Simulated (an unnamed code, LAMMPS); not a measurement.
## Free surface of ionic liquid MMIM+ acetate at 300 K (92 atoms) in motion

Wanted: a short trajectory of free surface of ionic liquid MMIM+ acetate at 300 K (92 atoms) with its pair distributions.

Calculated with the unnamed code; Kohn-Sham DFT, PBE+D3(BJ), PAW (set soft_2), plane waves.

**1. The starting structure**

The cell holds 92 atoms: 28 C, 8 N, 48 H and 8 O. Cell: a = 8.899 Å, b = 8.899 Å, c = 23.654 Å, α = 90.0°, β = 90.0°, γ = 90.0°. 4 MMIM+, 4 acetate placed at random, at 1.12 g/cm³, as a film with 12 Å of vacuum; overlaps pushed apart, then 10 ps at 340 K with MMFF94 bonds, angles, torsions, charges and radii (Halgren, J. Comput. Chem. 17, 490 (1996)) in harmonic and 12-6 forms; charges of ions scaled by 0.8. Snapshot after 30 ps at 300 K and fixed volume. Vacuum lies along c.

What the set-up can't give: The network of contacts between molecules at the start is that of the classical potential that made the cell, and needn't be the one that DFT or experiment would give. The Brillouin zone is sampled at Γ only, in a cell whose shortest periodic width is 9 Å.

**2. The classical run that made the cell**

A classical potential supplies the starting structure, since it reaches far longer times than DFT.

This step: classical MD, MMFF94 bonds, angles, torsions, charges and radii (Halgren, J. Comput. Chem. 17, 490 (1996)) in harmonic and 12-6 forms; charges of ions scaled by 0.8 (LAMMPS 22 Jul 2025 - Update 4).

in.lmp

```
# free surface of ionic liquid MMIM+ acetate
units real
atom_style full
boundary p p p
bond_style harmonic
angle_style harmonic
dihedral_style opls
improper_style harmonic
special_bonds lj 0 0 0.5 coul 0 0 0.75
read_data data.lmp
neigh_modify delay 0 every 1 check yes one 4000
comm_modify cutoff 12.0
timestep 0.5
thermo_style custom step time temp pe press density
thermo_modify norm yes
# push overlapping molecules apart
pair_style soft 2.6
pair_coeff * * 0.0
variable a equal ramp(1,60)
fix ad all adapt 1 pair soft a * * v_a
velocity all create 340 668474 mom yes dist gaussian
fix lim all nve/limit 0.03
fix lan all langevin 340 340 50 668475 zero yes
thermo 1000
run 3000 post no
unfix ad
pair_style lj/cut/coul/long 8.0
pair_modify mix arithmetic
pair_coeff 1 1 0.0678 3.3680   # C
pair_coeff 2 2 0.0721 3.1460   # N
pair_coeff 3 3 0.0678 3.5860   # C
pair_coeff 4 4 0.0678 3.3270   # C
pair_coeff 5 5 0.0216 2.5400   # H
pair_coeff 6 6 0.0678 3.4070   # C
# [... 19 lines left out ...]
compute msd all msd com yes
thermo 7500
fix md all nvt temp 300 300 100
run 30000 post no
print "== T300: mean square displacement over the hold $(c_msd[4]:%.2f) A^2"
unfix md
uncompute msd
write_dump all custom T300.dump id type xs ys zs modify sort id
```

Command:

```console
$ lmp -in in.lmp -log none -nocite
```

Numbers of over 12 decimals in the logs are rounded to 6 here.

What it wrote:

```text
LAMMPS (22 Jul 2025 - Update 4)
Reading data file ...
  orthogonal box = (0 0 0) to (8.89919 8.89919 23.65416)
  92 atoms
  orthogonal box = (0 0 0) to (8.89919 8.89919 23.65416)
  88 bonds
  144 angles
  104 dihedrals
  24 impropers
WARNING: Bond/angle/dihedral extent > half of periodic box length
   Step          Time           Temp          PotEng         Press         Density
         0   0              340            0.36688653     206.32443      0.55378334
      1000   500            356.92118      0.98203074     1723.6235      0.55378334
      2000   1000           345.5051       0.96966951     396.25969      0.55378334
[... 46 lines left out ...]
WARNING: Bond/angle/dihedral extent > half of periodic box length
   Step          Time           Temp          PotEng         Press         Density
[... 2 lines left out ...]
     30000   29000          296.88574     -1.8759087      3912.8157      0.55378334
     37500   36500          337.67354     -1.8159203     -1544.0595      0.55378334
     45000   44000          287.72183     -1.9412581     -0.38507023     0.55378334
     47000   46000          303.00017     -1.8176362      1072.7693      0.55378334
WARNING: Bond/angle/dihedral extent > half of periodic box length
== T300: mean square displacement over the hold 12.26 A^2
```

The input also reads data.lmp (atoms, bonds and types; not printed here).

**3. Single point at the start**

A single point comes first, to see the forces before anything moves.

input.yaml

```yaml
crystal:
  lattice:
    - [8.89919, 0.0, 0.0]
    - [0.0, 8.89919, 0.0]
    - [0.0, 0.0, 23.65416]
  atoms:
    - { symbol: C, position: [0.80337, 0.88947, 0.3216] }
    - { symbol: "N", position: [0.7176, 0.84556, 0.36769] }
    - { symbol: C, position: [0.76565, 0.72862, 0.4027] }
    - { symbol: C, position: [0.66051, 0.70575, 0.44122] }
    - { symbol: "N", position: [0.54767, 0.80305, 0.428] }
    - { symbol: C, position: [0.39977, 0.81163, 0.45729] }
    - { symbol: C, position: [0.57679, 0.8815, 0.38114] }
    - { symbol: H, position: [0.8972, 0.95686, 0.33374] }
    - { symbol: H, position: [0.82873, 0.78838, 0.29576] }
    - { symbol: H, position: [0.73237, 0.9611, 0.29576] }
    - { symbol: H, position: [0.8703, 0.67625, 0.39134] }
    - { symbol: H, position: [0.63916, 0.61589, 0.4721] }
    - { symbol: H, position: [0.42132, 0.86133, 0.49904] }
    - { symbol: H, position: [0.32339, 0.87588, 0.43067] }
    - { symbol: H, position: [0.35459, 0.69181, 0.45576] }
    - { symbol: H, position: [0.51121, 0.97046, 0.36256] }
    - { symbol: C, position: [0.3663, 0.10194, 0.69786] }
    - { symbol: "N", position: [0.46855, 0.13421, 0.65007] }
    - { symbol: C, position: [0.57689, 0.03091, 0.62783] }
    - { symbol: C, position: [0.61209, 0.07789, 0.57425] }
    - { symbol: "N", position: [0.51786, 0.20266, 0.56224] }
    - { symbol: C, position: [0.49836, 0.25605, 0.50719] }
    - { symbol: C, position: [0.4377, 0.23698, 0.60939] }
    - { symbol: H, position: [0.32806, 0.99337, 0.69259] }
    - { symbol: H, position: [0.42758, 0.11042, 0.73739] }
    - { symbol: H, position: [0.27545, 0.17692, 0.69855] }
    - { symbol: H, position: [0.60929, 0.93309, 0.65335] }
    - { symbol: H, position: [0.6899, 0.02867, 0.54396] }
    - { symbol: H, position: [0.42348, 0.17388, 0.485] }
    - { symbol: H, position: [0.44029, 0.37104, 0.50698] }
    - { symbol: H, position: [0.60837, 0.25486, 0.48526] }
    - { symbol: H, position: [0.34216, 0.31617, 0.60942] }
    - { symbol: C, position: [0.02004, 0.81363, 0.55243] }
    - { symbol: "N", position: [0.9735, 0.69133, 0.58893] }
    - { symbol: C, position: [0.88936, 0.56297, 0.57086] }
    - { symbol: C, position: [0.89034, 0.47194, 0.61521] }
    - { symbol: "N", position: [0.96864, 0.53694, 0.66022] }
    - { symbol: C, position: [0.00768, 0.47641, 0.71293] }
    - { symbol: C, position: [0.02589, 0.66212, 0.64006] }
    - { symbol: H, position: [0.91236, 0.86079, 0.54103] }
    - { symbol: H, position: [0.10704, 0.88476, 0.57424] }
    - { symbol: H, position: [0.07048, 0.76324, 0.51484] }
    - { symbol: H, position: [0.8592, 0.5554, 0.52696] }
    - { symbol: H, position: [0.84651, 0.3604, 0.61867] }
    - { symbol: H, position: [0.01557, 0.35505, 0.70982] }
    - { symbol: H, position: [0.12739, 0.50919, 0.72249] }
    - { symbol: H, position: [0.93549, 0.50707, 0.74867] }
    - { symbol: H, position: [0.10558, 0.74193, 0.65944] }
    - { symbol: C, position: [0.42938, 0.33294, 0.36223] }
    - { symbol: "N", position: [0.29553, 0.3135, 0.32805] }
    - { symbol: C, position: [0.284, 0.22104, 0.27981] }
    - { symbol: C, position: [0.15351, 0.26358, 0.25561] }
    - { symbol: "N", position: [0.07927, 0.37138, 0.28832] }
    - { symbol: C, position: [0.9327, 0.42813, 0.27467] }
    - { symbol: C, position: [0.17671, 0.40766, 0.32951] }
    - { symbol: H, position: [0.51291, 0.3744, 0.33749] }
    - { symbol: H, position: [0.38704, 0.43071, 0.38882] }
    - { symbol: H, position: [0.44448, 0.22144, 0.38329] }
    - { symbol: H, position: [0.37061, 0.14744, 0.26698] }
    - { symbol: H, position: [0.09667, 0.24089, 0.21606] }
    - { symbol: H, position: [0.93045, 0.47025, 0.23373] }
    - { symbol: H, position: [0.84656, 0.34469, 0.27884] }
    - { symbol: H, position: [0.91216, 0.51572, 0.30746] }
    - { symbol: H, position: [0.14992, 0.49217, 0.36328] }
    - { symbol: C, position: [0.23707, 0.75177, 0.22754] }
    - { symbol: C, position: [0.32536, 0.81869, 0.27488] }
    - { symbol: O, position: [0.44313, 0.88388, 0.2628] }
    - { symbol: O, position: [0.27476, 0.77859, 0.32281] }
    - { symbol: H, position: [0.30097, 0.66846, 0.20214] }
    - { symbol: H, position: [0.12654, 0.7057, 0.24544] }
    - { symbol: H, position: [0.20198, 0.85376, 0.20488] }
    - { symbol: C, position: [0.51643, 0.66481, 0.66308] }
    - { symbol: C, position: [0.45398, 0.66383, 0.60209] }
    - { symbol: O, position: [0.5384, 0.6031, 0.56958] }
    - { symbol: O, position: [0.32146, 0.71699, 0.59727] }
    - { symbol: H, position: [0.63711, 0.68803, 0.66848] }
    - { symbol: H, position: [0.46281, 0.75752, 0.68538] }
    - { symbol: H, position: [0.47301, 0.56291, 0.68184] }
    [... 8 atom lines left out ...]
    - { symbol: C, position: [0.92495, 0.04573, 0.70335] }
    - { symbol: O, position: [0.03142, 0.96046, 0.71352] }
    - { symbol: O, position: [0.89013, 0.11468, 0.65827] }
    - { symbol: H, position: [0.71145, 0.11032, 0.73565] }
    - { symbol: H, position: [0.77298, 0.91971, 0.74201] }
    - { symbol: H, position: [0.84645, 0.05719, 0.78473] }
kpoints:
  mp_grid: { grid: [1, 1, 1] }
hamiltonian:
  xc: pbe
  dispersion: d3bj
scf:
  occupations: { method: fixed }
output:
  forces: true
```

Command:

```console
$ dft run input.yaml --threads 4 --pin off --max-ram 8192MiB --backend cpu --events-out ev --progress --plain --runs-dir out
```

What it wrote:

```text
Engine: dft, aarch64-unknown-linux-gnu
Pseudopotentials: kind: paw
Pseudopotential: C, paw, valence charge 4, recommended cutoff 420 eV (normal), C.paw
Pseudopotential: N, paw, valence charge 5, recommended cutoff 420 eV (normal), N.paw
Pseudopotential: H, paw, valence charge 1, recommended cutoff 420 eV (normal), H.paw
Pseudopotential: O, paw, valence charge 6, recommended cutoff 420 eV (normal), O.paw
[... 5 lines on functional and potentials left out ...]
Crystal: 92 atoms, lattice volume = 1873.305 Å³
Basis set: ecut = 420 eV, 36623 PW (Γ), exchange–correlation on 120×120×320 points (8 copies of the dense FFT grid, shifted against one another)
Bands: 216, of which v1, the nominal top of the filled ones, is band 124 counted from 1 (123 counted from 0)
Symmetry: 1 space group operations
Space group: P1 (ITA 1), of the structure as read, at distance tolerance 1.2e-4 Å
k-points: 1
[... 9 lines on functional and potentials left out ...]
Initial density: superposition of atomic densities (neutral atoms: chi_scale 0, normalization atom), corrected by the library's trained network
Initial wavefunctions: pseudopotential atomic-orbital guess
Functional: x = pbe(κ = 0.804, μ = 0.219515), c = pbe(β = 0.066725)
SCF iter   1: F=—  HF=-15402.070514 eV  |F-HF|=—  |Δ(HF+E_count)|=         —  Δρ=6.01e-3  dr2=1.30e0  ethr=1.77e-3  ⟨swp⟩=6.0  Hψ=779  notcnv=0  defer=90
preconditioner: auto → Resta (q_TF=auto, 1.948 Å⁻¹)  ε∞=1.8  [insulator: Δε(μ)=3.135 eV  Ē_g=14.290 eV  n_scr=234 (ndim 8)  ℏωp=13.1 eV  f_vac=0.529  ε∞_Penn≈1.8  vacuum switching on, ρ_ref=1.5e-2 e/Å³]
SCF iter   2: F=—  HF=-15401.680210 eV  |F-HF|=—  |Δ(HF+E_count)|=   3.90e-1  Δρ=3.35e-3  dr2=1.88e-1  ethr=5.23e-4  ⟨swp⟩=2.0  Hψ=343  notcnv=0  defer=90
SCF iter   3: F=—  HF=-15401.645218 eV  |F-HF|=—  |Δ(HF+E_count)|=   3.50e-2  Δρ=1.40e-3  dr2=4.88e-2  ethr=7.59e-5  ⟨swp⟩=2.0  Hψ=287  notcnv=0  defer=32
automatic band count: iteration 3 solves 158 bands in place of 216: the levels show a gap, and the empty bands left out lie too high to hold charge; the band table lists the bands solved (type scf.n_extra_bands for more)
SCF iter   4: F=—  HF=-15401.638477 eV  |F-HF|=—  |Δ(HF+E_count)|=   6.74e-3  Δρ=7.71e-4  dr2=1.08e-2  ethr=1.97e-5  ⟨swp⟩=2.0  Hψ=253  notcnv=0  defer=32
SCF iter   5: F=—  HF=-15401.637288 eV  |F-HF|=—  |Δ(HF+E_count)|=   1.19e-3  Δρ=3.23e-4  dr2=1.70e-3  ethr=4.37e-6  ⟨swp⟩=3.0  Hψ=293  notcnv=0  defer=32
SCF iter   6: F=—  HF=-15401.637085 eV  |F-HF|=—  |Δ(HF+E_count)|=   2.03e-4  Δρ=9.65e-5  dr2=9.68e-5  ethr=6.87e-7  ⟨swp⟩=3.0  Hψ=254  notcnv=0  defer=32
SCF iter   7: F=—  HF=-15401.637038 eV  |F-HF|=—  |Δ(HF+E_count)|=   4.77e-5  Δρ=3.51e-5  dr2=1.92e-5  ethr=3.90e-8  ⟨swp⟩=2.0  Hψ=250  notcnv=0  defer=30
SCF iter   8: F=—  HF=-15401.637040 eV  |F-HF|=—  |Δ(HF+E_count)|=   2.76e-6  Δρ=1.11e-5  dr2=1.59e-6  ethr=7.73e-9  ⟨swp⟩=3.0  Hψ=255  notcnv=0  defer=30
SCF iter   9: F=—  HF=-15401.637041 eV  |F-HF|=—  |Δ(HF+E_count)|=   6.17e-7  Δρ=4.98e-6  dr2=3.71e-7  ethr=6.42e-10  ⟨swp⟩=3.0  Hψ=258  notcnv=0  defer=30
SCF iter  10: F=-15401.637041 eV  HF=-15401.637041 eV  |F-HF|=2.08e-8  |Δ(HF+E_count)|=   4.90e-8  Δρ=1.41e-6  dr2=2.41e-8  ethr=4.03e-11  ⟨swp⟩=5.0  Hψ=532  notcnv=0
SCF 1 converged in 10 iterations: F = -15401.637041 eV  dr2 = 2.41e-8
  greatest PAW one-centre occupation: 0.876 electrons in one spin orbital (limit 2), on the O atom at site 73 (counted from 0), in its partial waves of l = 0
SCF converged after 10 iterations
Free energy (F): -15401.637041 eV
Harris-Foulkes:  -15401.637041 eV  (|F-HF|=2.08e-8)
Internal energy: -15401.637041 eV  (E = F + TS)
E sigma→0 (E₀):  -15401.637041 eV
Fermi energy:    -1.437808 eV
--- Per-component energies (eV) ---
  E_band       = -2586.183772
  E_kinetic    = 5674.391342
  E_local      = -76561.839439  (includes V_loc(G=0)·N_el)
  E_nonlocal   = 1601.021903
  E_hartree    = 35467.986183
  E_xc         = -2831.997358
  E_vxc        = -3563.194675  (∫ρ·V_xc dr)
  E_paw        = -5099.915545  (= ΣΔE_a)
  E_vpaw       = -672.492399  (= ΣTr[D̂ρ^β])
  E_aug_tail   = -0.044727  (compensation charges beyond the density's cutoff)
  E_ewald      = 26352.665250
  E_disp       = -3.904649  (pairwise vdW)
  E_smearing   = -0.000000  (= −TS)
  E_closure    = 0.000000  (closes the sum)
  Σ components = -15401.637041   (vs F -15401.637041, Δ=0.00e0)
--- Forces (eV/Å), atoms counted from 1 ---
  atom   1  C     -0.38057297     0.30140618    -2.45839988
  atom   2  N     -0.42743164    -1.71481044     1.29657567
  atom   3  C      1.75756759     0.93144191    -1.68489500
  atom   4  C     -1.29931962    -1.36256649     1.42314224
  atom   5  N     -2.79279423     0.77983606     0.24572991
  atom   6  C      0.57632982    -1.38959001    -0.67505449
  atom   7  C      0.90907187     0.41589039     0.80090056
  atom   8  H      1.03959706     0.13023679     0.25484864
  atom   9  H      0.39406591     0.52722392     0.21346480
  atom  10  H     -0.16616442     0.16975463    -0.38540902
  atom  11  H      0.17576834    -0.35428305     0.36868450
  atom  12  H      0.29445097     0.56031461    -0.06171080
  atom  13  H     -0.53436426    -0.51478709     0.04262955
  atom  14  H      0.00473225     0.31367890    -0.08524400
[...]
atom  91  H     -0.50032492    -0.37173984     0.29112057
  atom  92  H      0.63215899     0.25352087     2.19356107
  max |Σ_I F_I| component: 3.53e-5 eV/Å
```

Run time: 15 s. Hardware: 4 threads of Arm Neoverse V2, shared host; peak memory 1.5 GiB.

Numbers from this run:

```
free energy            : -15401.6370 eV
free energy per atom   : -167.4091 eV/atom
SCF cycles             : 10
r.m.s. force component : 1.046 eV/Å
longest force          : 4.588 eV/Å
Fermi energy           : -1.438 eV
```

The r.m.s. force component of 1.0 eV/Å sets the starting point.

Length of the force by element:

| element | coordination | atoms | mean length of the force (eV/Å) | spread | least | most |
| --- | --- | --- | --- | --- | --- | --- |
| C | all | 28 | 2.20 | 0.911 | 0.473 | 4.59 |
| H | all | 48 | 0.955 | 0.612 | 0.238 | 3.24 |
| N | all | 8 | 2.26 | 0.56 | 1.48 | 3.23 |
| O | all | 8 | 1.83 | 1.22 | 0.583 | 4.52 |

[end of part 1 of 3]

[Logs are printed without paths, hosts, clocks, repeated set-up lines and the standing remarks that a program may print on its own settings, such as how far it seeks lower states.]

[Hosts, paths, dates, database ids (printed as entryN), source tags and the programs' standing remarks are cut or masked in the printed files.]

[The MMFF94 radii named for the starting cell were scaled by 0.96; in molecules described by MMFF94, hydrogen bound to N, O or S took a small fixed 12-6 site in their place.]
